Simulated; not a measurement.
## Magnetic state of TlCuCl3 from several starts

Aim: find out whether TlCuCl3 carries moments, and which collinear order costs least.

Method: PBEsol with U = 6 eV on Cu d; plane-wave spin-polarised DFT, collinear, default PAW files, self-consistent single point.

### Step 1. The starting structure

Symmetry: Pm-3m, No. 221, cubic system. Conventional cell: a = 4.820 Å, b = 4.820 Å, c = 4.820 Å, α = 90.00°, β = 90.00°, γ = 90.00°. Tl has 12 Cl at 3.41 Å nearest. Cu has 6 Cl at 2.41 Å nearest. Nearest to Cl lie 2 Cu at 2.41 Å. Farther neighbours and most contacts between anions are not listed.

### Step 2. Start 1: ferro +

A self-consistent run from these starting moments shows which magnetic state they lead to.

All moments start parallel, the simplest order.

Contents of input.yaml:

```yaml
crystal:
  lattice:
    - [4.8201365667, 0.0, 0.0]
    - [0.0, 4.8201365667, 0.0]
    - [0.0, 0.0, 4.8201365667]
  atoms:
    - { symbol: Tl, position: [0.0, 0.0, 0.0] }
    - { symbol: Cu, position: [0.5, 0.5, 0.5], spin: 1.0 }
    - { symbol: Cl, position: [0.0, 0.5, 0.5] }
    - { symbol: Cl, position: [0.5, 0.0, 0.5] }
    - { symbol: Cl, position: [0.5, 0.5, 0.0] }
magnetization:
  spin_polarized: true
kpoints:
  mp_grid: { grid: [6, 6, 6] }
hamiltonian:
  xc: pbesol
  hubbard:
    sites: [{ species: Cu, l: d, u_eff: 6.0 }]
    projectors: ortho-atomic
scf:
  occupations: { method: fermi_dirac, width: 0.05 }
checkpoint:
  write: ground.run
  compress: false
  write_wavefunctions: false
  write_every: 100000
```

Launch:

```
dft run input.yaml --threads 4 --pin off --max-ram 8192MiB --backend cpu --events-out ev --progress --plain --runs-dir out
```

Numbers of over 12 decimals in the logs are rounded to 6 here.

What it wrote:

```text
Engine: dft, aarch64-unknown-linux-gnu
Pseudopotentials: kind: paw
Pseudopotential: Tl, paw, valence charge 13, recommended cutoff 420 eV (normal), Tl.paw
Pseudopotential: Cu, paw, valence charge 19, recommended cutoff 420 eV (normal), Cu.paw
Pseudopotential: Cl, paw, valence charge 7, recommended cutoff 420 eV (normal), Cl.paw
Functional definition: PBEsol
  exchange = pbesol_x
  correlation = pbesol_c
Crystal: 5 atoms, lattice volume = 111.990 Å³
Basis set: ecut = 420 eV, 2109 PW (Γ)
Bands: 33, of which v1, the nominal top of the filled ones, is band 27 counted from 1 (26 counted from 0)
Symmetry: 48 space group operations
Space group: Pm-3m (ITA 221), of the structure as read, at distance tolerance 4.8e-5 Å
Magnetic group: BNS 221.92 (UNI 1594), of the structure as read, at distance tolerance 4.8e-5 Å
k-points: 20 of 216
Non-local potential: Tl, projectors of the file, l = 0: 2, l = 1: 2, l = 2: 2, l = 3: 1
Non-local potential: Cu, projectors of the file, l = 0: 3, l = 1: 2, l = 2: 3, l = 3: 1
Non-local potential: Cl, projectors of the file, l = 0: 2, l = 1: 2, l = 2: 2
PAW form: soft (Blöchl's): semilocal exchange-correlation on the pseudo side does not see the compensation charge
PAW frozen core: Tl, regenerated for the run's functional, and the local potential with it (the file was generated under x = pbe(κ = 0.804, μ = 0.219515), c = pbe(β = 0.066725))
PAW frozen core: Cu, regenerated for the run's functional, and the local potential with it (the file was generated under x = pbe(κ = 0.804, μ = 0.219515), c = pbe(β = 0.066725))
PAW frozen core: Cl, regenerated for the run's functional, and the local potential with it (the file was generated under x = pbe(κ = 0.804, μ = 0.219515), c = pbe(β = 0.066725))
PAW one-centre angular grid: Tl, 590 points (default); XC on 64 Gauss nodes
PAW one-centre angular grid: Cu, 590 points (default); XC on 64 Gauss nodes
PAW one-centre angular grid: Cl, 110 points (default); XC on 64 Gauss nodes
Initial density: superposition of atomic densities (chi_scale 0.1, normalization cell, long waves kept (reshape's long-wave potential 0.02 eV rms))
Starting moments: Σ|m| = 1 μB on 1 of 5 sites
Initial wavefunctions: pseudopotential atomic-orbital guess
Functional: x = pbesol(κ = 0.804, μ = 0.123457), c = pbesol(β = 0.046)
SCF iter   1: F=—  HF=-21070.580509 eV  |F-HF|=—  |Δ(HF+E_count)|=         —  Δρ=6.20e-2 (↑3.13e-2 ↓6.20e-2)  dr2=4.77e0  dr2_m=1.67e0  M=0.261 μB ∫|m|=0.274 μB  β_m=0.30  ethr=3.10e-3  ⟨swp⟩=6.5  Hψ=5205  notcnv=0
preconditioner: auto → Resta (q_TF=auto, 2.408 Å⁻¹)  ε∞=4.7  [insulator: Δε(μ)=0.116 eV  Ē_g=12.243 eV  σ=0.050 eV  W_gap=0.50  n_scr=26 (ndim 8)  ℏωp=23.5 eV  f_vac=0.002  D(μ)=2.44/eV (n_scr^D=18)  ε∞_Penn≈4.7]
spin=Collinear: Resta preconditioning applied to the charge; magnetization (m = ρ↑ − ρ↓) channel mixes plain (no charge-response kernel on spin).
SCF iter   2: F=—  HF=-21069.651514 eV  |F-HF|=—  |Δ(HF+E_count)|=   9.29e-1  Δρ=3.27e-2 (↑3.27e-2 ↓2.71e-2)  dr2=1.38e0  dr2_m=7.25e-1  M=0.250 μB ∫|m|=0.266 μB  β_m=0.30  ethr=3.10e-3  ⟨swp⟩=2.5  Hψ=2465  notcnv=0  defer=72
SCF iter   3: F=—  HF=-21069.313034 eV  |F-HF|=—  |Δ(HF+E_count)|=   3.38e-1  Δρ=2.09e-2 (↑2.02e-2 ↓2.09e-2)  dr2=3.67e-1  dr2_m=3.90e-1  M=0.246 μB ∫|m|=0.258 μB  β_m=0.30  ethr=2.61e-3  ⟨swp⟩=3.0  Hψ=2588  notcnv=0  defer=72
SCF iter   4: F=—  HF=-21069.243949 eV  |F-HF|=—  |Δ(HF+E_count)|=   6.91e-2  Δρ=1.68e-2 (↑1.68e-2 ↓1.13e-2)  dr2=8.95e-2  dr2_m=1.91e-1  M=0.246 μB ∫|m|=0.256 μB  β_m=0.30  ethr=6.92e-4  ⟨swp⟩=3.0  Hψ=2370  notcnv=0  defer=72
SCF iter   5: F=—  HF=-21069.233055 eV  |F-HF|=—  |Δ(HF+E_count)|=   1.09e-2  Δρ=1.20e-2 (↑9.12e-3 ↓1.20e-2)  dr2=6.76e-3  dr2_m=1.14e-1  M=0.237 μB ∫|m|=0.246 μB  β_m=0.30  ethr=1.69e-4  ⟨swp⟩=3.1  Hψ=2581  notcnv=0  defer=74
SCF iter   6: F=—  HF=-21069.242519 eV  |F-HF|=—  |Δ(HF+E_count)|=   9.46e-3  Δρ=7.79e-3 (↑7.78e-3 ↓7.79e-3)  dr2=9.18e-4  dr2_m=6.18e-2  M=0.232 μB ∫|m|=0.240 μB  β_m=0.30  ethr=1.28e-5  ⟨swp⟩=2.0  Hψ=2114  notcnv=0  defer=74
SCF iter   7: F=—  HF=-21069.250157 eV  |F-HF|=—  |Δ(HF+E_count)|=   7.64e-3  Δρ=6.68e-3 (↑5.34e-3 ↓6.68e-3)  dr2=1.59e-3  dr2_m=3.70e-2  M=0.223 μB ∫|m|=0.230 μB  β_m=0.30  ethr=1.73e-6  ⟨swp⟩=2.0  Hψ=2391  notcnv=0  defer=74
Mixer restart at iter 7: flushing history
spin-set hold released at iteration 7 (site moments contracting): the magnetisation degrees of freedom join the quasi-Newton model from the next iteration; the mixer history was flushed
SCF iter   8: F=—  HF=-21069.252948 eV  |F-HF|=—  |Δ(HF+E_count)|=   2.79e-3  Δρ=4.72e-3 (↑4.36e-3 ↓4.72e-3)  dr2=1.92e-4  dr2_m=2.11e-2  M=0.216 μB ∫|m|=0.223 μB  β_m=0.65  ethr=1.73e-6  ⟨swp⟩=1.5  Hψ=1536  notcnv=0  defer=74
SCF iter   9: F=—  HF=-21069.259451 eV  |F-HF|=—  |Δ(HF+E_count)|=   6.50e-3  Δρ=2.57e-3 (↑9.97e-4 ↓2.57e-3)  dr2=8.64e-3  dr2_m=7.33e-4  M=0.177 μB ∫|m|=0.183 μB  β_m=0.48  ethr=3.62e-7  ⟨swp⟩=2.5  Hψ=2633  notcnv=0  defer=74
[...]
SCF iter  16: F=—  HF=-21069.257906 eV  |F-HF|=—  |Δ(HF+E_count)|=   4.15e-6  Δρ=1.86e-5 (↑1.86e-5 ↓1.46e-5)  dr2=6.56e-8  dr2_m=2.78e-7  M=0.031 μB ∫|m|=0.032 μB  β_m=0.95  ethr=1.89e-10  ⟨swp⟩=4.0  Hψ=4006  notcnv=0
iter 17 did not close the SCF: its close was put off for a magnetic moment that had not settled (scf_convergence_deferred on its scf_iter line)
SCF iter  17: F=-21069.257910 eV  HF=-21069.257910 eV  |F-HF|=2.43e-8  |Δ(HF+E_count)|=   3.51e-6  Δρ=1.16e-5 (↑1.16e-5 ↓5.10e-6)  dr2=6.39e-8  dr2_m=6.63e-8  M=0.016 μB ∫|m|=0.016 μB  β_m=0.98  ethr=1.24e-10  ⟨swp⟩=4.0  Hψ=4167  notcnv=0
iter 18 did not close the SCF: its close was put off for a magnetic moment that had not settled (scf_convergence_deferred on its scf_iter line)
SCF iter  18: F=-21069.257911 eV  HF=-21069.257911 eV  |F-HF|=1.89e-8  |Δ(HF+E_count)|=   1.15e-6  Δρ=2.73e-6 (↑2.73e-6 ↓1.93e-6)  dr2=2.00e-8  dr2_m=1.86e-10  M=0.000 μB ∫|m|=0.000 μB  β_m=0.99  ethr=1.21e-10  ⟨swp⟩=1.0  Hψ=4732  notcnv=0
iter 19 did not close the SCF: its close was put off for a magnetic moment that had not settled (scf_convergence_deferred on its scf_iter line)
SCF iter  19: F=-21069.257911 eV  HF=-21069.257911 eV  |F-HF|=1.43e-9  |Δ(HF+E_count)|=   7.31e-8  Δρ=1.96e-6 (↑1.96e-6 ↓1.79e-6)  dr2=1.05e-10  dr2_m=3.59e-9  M=-0.004 μB ∫|m|=0.004 μB  β_m=0.99  ethr=3.78e-11  ⟨swp⟩=1.0  Hψ=4379  notcnv=0
iter 20 did not close the SCF: its close was put off for a magnetic moment that had not settled (scf_convergence_deferred on its scf_iter line)
SCF iter  20: F=-21069.257911 eV  HF=-21069.257911 eV  |F-HF|=2.69e-10  |Δ(HF+E_count)|=   6.00e-8  Δρ=1.06e-6 (↑1.06e-6 ↓4.83e-7)  dr2=5.92e-10  dr2_m=5.44e-10  M=-0.002 μB ∫|m|=0.002 μB  β_m=0.97  ethr=1.00e-12  ⟨swp⟩=1.0  Hψ=5242  notcnv=0
SCF iter  21: F=-21069.257911 eV  HF=-21069.257911 eV  |F-HF|=4.37e-11  |Δ(HF+E_count)|=   1.00e-8  Δρ=2.23e-7 (↑2.23e-7 ↓7.15e-8)  dr2=5.34e-11  dr2_m=1.36e-11  M=-0.000 μB ∫|m|=0.000 μB  ethr=1.00e-12  ⟨swp⟩=1.0  Hψ=4688  notcnv=0
SCF 1 converged in 21 iterations: F = -21069.257911 eV  dr2 = 5.34e-11
  greatest PAW one-centre occupation: 1.000 electrons in one spin orbital (limit 2), on the Cu atom at site 1 (counted from 0), in its partial waves of l = 0
WARN: the starting moments were not kept: the SCF closed with an absolute magnetisation of 2.4e-4 μB, where they sum to 1 μB in size (1 site). That is at most 0.1 of that sum. Measured as dr2_m measures the in/out step, that magnetisation stands 3.2e-8 eV from none, at or under the dr2_threshold of 1.0e-7 eV: it is no larger than a step whose dr2_m would equal this threshold. The system may hold no moment; this SCF s [...]
SCF converged after 21 iterations
Magnetization: -0.0002 μB (26.4999 up, 26.5001 down)
Absolute magnetization: 0.0002 μB (∫|ρ↑−ρ↓|, with the PAW one-centre terms)
Spin contamination: 0.0000 ħ² per cell (⟨S²⟩ above its minimum at these occupations)
Per-site moments (μB) at R_I (Å): [(6.943132540322628e-7, 1.405945), (-9.266667066624495e-5, 0.994153), (-4.133245154397632e-5, 0.994153), (-4.1332451543809074e-5, 0.994153), (-4.133245154393891e-5, 0.994153)]
Free energy (F): -21069.257911 eV
Harris-Foulkes:  -21069.257911 eV  (|F-HF|=4.37e-11)
Internal energy: -21069.237300 eV  (E = F + TS)
E sigma→0 (E₀):  -21069.247606 eV
Entropy (-TS):   -0.020611 eV (-4.122 meV/atom)
Fermi energy:    5.120988 eV
--- Per-component energies (eV) ---
  E_band       = -608.010718
  E_kinetic    = 1110.886532
  E_local      = -7797.464206  (includes V_loc(G=0)·N_el)
  E_nonlocal   = 810.123718
  E_hartree    = 3320.413269
  E_xc         = -632.689083
  E_vxc        = -617.351701  (∫ρ·V_xc dr)
  E_hubbard    = 0.874164  (on-site DFT+U / exact-exchange correction)
  E_vhub       = -27.308401  (the Hubbard potential's part of the band-sum identity)
  E_paw        = -13575.715073  (= ΣΔE_a)
  E_vpaw       = -727.723061  (= ΣTr[D̂ρ^β])
  E_aug_tail   = 0.000602  (compensation charges beyond the density's cutoff)
  E_ewald      = -4306.146985
  E_core_change = 0.479764  (= ΣΔE_core)
  E_smearing   = -0.020611  (= −TS)
  E_closure    = -0.000000  (closes the sum)
  Σ components = -21069.257911   (vs F -21069.257911, Δ=0.00e0)
Occupation matrices written to <dir>
```

It took 5.5 s on 4 threads of Arm Neoverse V1, shared host; peak memory 0.57 GiB.

Reading the cycles: dr2 is the Hartree energy of the density residual (eV), the measure of convergence; HF is the Harris–Foulkes estimate of the energy, which meets the free energy F at convergence.

Site moment by atom:

```
atom  site moment (μB)
 Tl1            0.0000
 Cu2           -0.0001
 Cl3            0.0000
 Cl4            0.0000
 Cl5            0.0000
```

The run ends non-magnetic by the rule used here (no moment over 0.15 μB; the largest is 0.000).

### Step 3. Order 2, typed as antiferro q=(1/2,1/2,1/2) +−

Wavevectors q are in fractions of the reciprocal vectors of the first cell as typed.

Opposed moments come next; the k mesh has the same density, so that energies compare.

The cell is doubled to 10 atoms to hold this order.

input.yaml, the sections that differ from step 2:

```yaml
crystal:
  lattice:
    - [9.6402731334, 0.0, 0.0]
    - [4.8201365667, 4.8201365667, 0.0]
    - [4.8201365667, 0.0, 4.8201365667]
  atoms:
    - { symbol: Tl, position: [0.0, 0.0, 0.0] }
    - { symbol: Tl, position: [0.5, 0.0, 0.0] }
    - { symbol: Cu, position: [0.75, 0.5, 0.5], spin: 1.0 }
    - { symbol: Cu, position: [0.25, 0.5, 0.5], spin: -1.0 }
    - { symbol: Cl, position: [0.5, 0.5, 0.5] }
    - { symbol: Cl, position: [0.0, 0.5, 0.5] }
    - { symbol: Cl, position: [0.0, 0.0, 0.5] }
    - { symbol: Cl, position: [0.5, 0.0, 0.5] }
    - { symbol: Cl, position: [0.0, 0.5, 0.0] }
    - { symbol: Cl, position: [0.5, 0.5, 0.0] }
kpoints:
  mp_grid: { grid: [3, 6, 6] }
output:
  write_density: true
  write_potential: true
  elf: true
  volumetric_format: npy
# magnetization, hamiltonian, scf, checkpoint: as in step 2
```

What it wrote:

```text
[...]
Crystal: 10 atoms, lattice volume = 223.979 Å³
Basis set: ecut = 420 eV, 4381 PW (Γ)
Bands: 65, of which v1, the nominal top of the filled ones, is band 53 counted from 1 (52 counted from 0)
[... 1 set-up line as in the run before ...]
[...]
k-points: 10 of 108
[...]
Starting moments: Σ|m| = 2 μB on 2 of 10 sites
Starting magnetic order: antiferromagnet; a translation exchanges its spin sublattices: spin-degenerate at every k-point
[...]
SCF iter   1: F=—  HF=-42141.134890 eV  |F-HF|=—  |Δ(HF+E_count)|=         —  Δρ=5.01e-2 (↑5.01e-2 ↓5.01e-2)  dr2=9.57e0  dr2_m=3.54e0  M=0.000 μB ∫|m|=0.261 μB  β_m=0.30  ethr=3.10e-3  ⟨swp⟩=6.0  Hψ=2316  notcnv=0  defer=20
[...]
spin=Collinear: Kerker preconditioning applied to the charge; magnetization (m = ρ↑ − ρ↓) channel mixes plain (no charge-response kernel on spin).
SCF iter   2: F=—  HF=-42139.617485 eV  |F-HF|=—  |Δ(HF+E_count)|=    1.52e0  Δρ=3.16e-2 (↑3.16e-2 ↓3.16e-2)  dr2=3.60e0  dr2_m=1.58e0  M=0.000 μB ∫|m|=0.326 μB  β_m=0.30  ethr=3.10e-3  ⟨swp⟩=2.0  Hψ=1098  notcnv=0  defer=38
[...]
SCF iter  17: F=-42138.515774 eV  HF=-42138.515774 eV  |F-HF|=2.76e-10  |Δ(HF+E_count)|=  4.95e-10  Δρ=2.37e-7 (↑2.37e-7 ↓2.37e-7)  dr2=2.73e-10  dr2_m=6.25e-11  M=0.000 μB ∫|m|=0.000 μB  ethr=2.38e-11  ⟨swp⟩=1.0  Hψ=1731  notcnv=0
SCF 1 converged in 17 iterations: F = -42138.515774 eV  dr2 = 2.73e-10
[...]
SCF converged after 17 iterations
Magnetization: 0.0000 μB (53.0000 up, 53.0000 down)
Absolute magnetization: 0.0000 μB (∫|ρ↑−ρ↓|, with the PAW one-centre terms)
[...]
Per-site moments (μB) at R_I (Å): [(2.5837353704698127e-19, 1.405945), (-2.5837353704696923e-19, 1.405945), (-3.671765494846576e-6, 0.994153), (3.671765494846576e-6, 0.994153), (-5.258505745981326e-18, 0.994153), (5.258147218199789e-18, 0.994153), (3.2337095449386178e-18, 0.994153), (-3.2337095449386262e-18, 0.994153), (-2.9600026507583297e-18, 0.994153), (2.960002650758307e-18, 0.994153)]
Free energy (F): -42138.515774 eV
[...]
Internal energy: -42138.474553 eV  (E = F + TS)
E sigma→0 (E₀):  -42138.495163 eV
Entropy (-TS):   -0.041221 eV (-4.122 meV/atom)
Fermi energy:    5.120997 eV
[...]
--- Band table (eV; the first three rows and the last of 20) ---
  k-point 0 ↑: bands = [... 49 lower, 4.6893, 4.6893, 4.6893, 5.7930, 5.7930, 8.2343, 11.7203, 11.7203, ... 8 higher]
  k-point 1 ↑: bands = [... 49 lower, 4.5011, 4.5011, 4.6931, 5.1979, 5.7902, 8.7800, 10.8779, 11.2631, ... 8 higher]
  k-point 2 ↑: bands = [... 49 lower, 4.1043, 4.1195, 4.5020, 4.7008, 5.7845, 9.5172, 10.1128, 10.3619, ... 8 higher]
  k-point 9 ↓: bands = [... 49 lower, 4.3710, 4.4012, 4.5097, 4.6419, 5.1633, 9.5577, 9.6748, 10.5151, ... 8 higher]
Occupation matrices written to <dir>
```

Wall time 5.1 s (4 threads); peak memory 0.94 GiB; 19 s of CPU time.

The site moment vanishes on all atoms.

The run ends non-magnetic by the rule used here (no moment over 0.15 μB; the largest is 0.000).

### Step 4. Run 3 (antiferro q=(0,0,1/2) +−)

A self-consistent run from these starting moments shows which magnetic state they lead to.

The cell is doubled to 10 atoms to hold this order.

This run holds the same structure in another cell (a 9.640 → 4.820 Å, b 6.817 → 4.820 Å, c 6.817 → 9.640 Å, α 60.0 → 90.0°, β 45.0 → 90.0°, γ 45.0 → 90.0°).

input.yaml, the sections that differ from step 3:

```yaml
crystal:
  lattice:
    - [4.8201365667, 0.0, 0.0]
    - [0.0, 4.8201365667, 0.0]
    - [0.0, 0.0, 9.6402731334]
  atoms:
    - { symbol: Tl, position: [0.0, 0.0, 0.0] }
    - { symbol: Tl, position: [0.0, 0.0, 0.5] }
    - { symbol: Cu, position: [0.5, 0.5, 0.25], spin: 1.0 }
    - { symbol: Cu, position: [0.5, 0.5, 0.75], spin: -1.0 }
    - { symbol: Cl, position: [0.0, 0.5, 0.25] }
    - { symbol: Cl, position: [0.0, 0.5, 0.75] }
    - { symbol: Cl, position: [0.5, 0.0, 0.25] }
    - { symbol: Cl, position: [0.5, 0.0, 0.75] }
    - { symbol: Cl, position: [0.5, 0.5, 0.0] }
    - { symbol: Cl, position: [0.5, 0.5, 0.5] }
kpoints:
  mp_grid: { grid: [6, 6, 3] }
# magnetization, hamiltonian, scf, checkpoint: as in step 3
# output: removed
```

What it wrote:

```text
[...]
Crystal: 10 atoms, lattice volume = 223.979 Å³
Basis set: ecut = 420 eV, 4277 PW (Γ)
Bands: 65, of which v1, the nominal top of the filled ones, is band 53 counted from 1 (52 counted from 0)
Symmetry: 16 space group operations
[...]
k-points: 20 of 108
[...]
Starting moments: Σ|m| = 2 μB on 2 of 10 sites
[...]
Free energy (F): -42138.515822 eV
[...]
Internal energy: -42138.474601 eV  (E = F + TS)
E sigma→0 (E₀):  -42138.495211 eV
Entropy (-TS):   -0.041221 eV (-4.122 meV/atom)
Fermi energy:    5.120992 eV
[...]
Occupation matrices written to <dir>
[key lines of the parts left out:]
SCF converged after 21 iterations
Magnetization: 0.0000 μB (53.0000 up, 53.0000 down)
```

Run time: 10 s. Hardware: 4 threads; peak memory 1 GiB.

The site moment vanishes on all atoms.

The run ends non-magnetic by the rule used here (no moment over 0.15 μB; the largest is 0.000).

### Step 5. Run 4 (antiferro q=(0,1/2,1/2) +−)

This order needs a doubled cell of 10 atoms.

This run holds the same structure in another cell (b 4.820 → 9.640 Å, c 9.640 → 6.817 Å, α 90.0 → 45.0°).

input.yaml, the sections that differ from step 4:

```yaml
crystal:
  lattice:
    - [4.8201365667, 0.0, 0.0]
    - [0.0, 9.6402731334, 0.0]
    - [0.0, 4.8201365667, 4.8201365667]
  atoms:
    - { symbol: Tl, position: [0.0, 0.0, 0.0] }
    - { symbol: Tl, position: [0.0, 0.5, 0.0] }
    - { symbol: Cu, position: [0.5, 0.0, 0.5], spin: 1.0 }
    - { symbol: Cu, position: [0.5, 0.5, 0.5], spin: -1.0 }
    - { symbol: Cl, position: [0.0, 0.0, 0.5] }
    - { symbol: Cl, position: [0.0, 0.5, 0.5] }
    - { symbol: Cl, position: [0.5, 0.75, 0.5] }
    - { symbol: Cl, position: [0.5, 0.25, 0.5] }
    - { symbol: Cl, position: [0.5, 0.25, 0.0] }
    - { symbol: Cl, position: [0.5, 0.75, 0.0] }
kpoints:
  mp_grid: { grid: [6, 3, 6] }
# magnetization, hamiltonian, scf, checkpoint: as in step 4
```

What it wrote:

```text
[...]
Crystal: 10 atoms, lattice volume = 223.979 Å³
Basis set: ecut = 420 eV, 4301 PW (Γ)
Bands: 65, of which v1, the nominal top of the filled ones, is band 53 counted from 1 (52 counted from 0)
[... 1 set-up line as in the run before ...]
[...]
k-points: 24 of 108
[...]
Starting moments: Σ|m| = 2 μB on 2 of 10 sites
[...]
Free energy (F): -42138.515793 eV
[...]
Internal energy: -42138.474572 eV  (E = F + TS)
E sigma→0 (E₀):  -42138.495183 eV
Entropy (-TS):   -0.041221 eV (-4.122 meV/atom)
Fermi energy:    5.120970 eV
[...]
Occupation matrices written to <dir>
[key lines of the parts left out:]
SCF converged after 17 iterations
Magnetization: 0.0000 μB (53.0000 up, 53.0000 down)
```

Run time: 9.2 s. Hardware: 4 threads; peak memory 1.1 GiB.

The run ends non-magnetic by the rule used here (no moment over 0.15 μB; the largest is 0.000).

### Step 6. Summary of results

| Property | Result |
| --- | --- |
| lowest state found | non-magnetic |
| starts that kept a moment | 0 of 4 |

None of the 4 starts keeps a moment, so these runs find no magnetism at this level; orders in larger cells may still exist. The runs' energies spread over 0.0048 meV an atom.

**Limits.** Only free energies at a smearing of 0.05 eV are compared; with states at the Fermi level the differences shift at zero width. Only 1 distinct end states were reached, which is no proof of the ground state: further patterns and wavevectors are not in the ranking. The cell is a computed entry of a database, at its computed volume; whether it is the phase that this substance takes at low temperature was not checked, so the results belong to this structure alone. This state has no gap, for one spin at least. Whether the real crystal is a metal was not checked: correlation or a distortion that this level or cell lacks can open a gap in such compounds, and a U can create order in a metal.

[Logs and program files are shortened in this print: banners, set-up blocks, solver, clock and traceback lines can be left out without a mark of their own.]

[Logs are printed without paths, hosts, clocks, repeated set-up lines and the standing remarks that a program may print on its own settings, such as how far it seeks lower states.]

[Hosts, paths, dates, database ids (printed as entryN), source tags and the programs' standing remarks are cut or masked in the printed files.]

[Where a cell is said to come from a database of computed structures, the database is the Materials Project.]
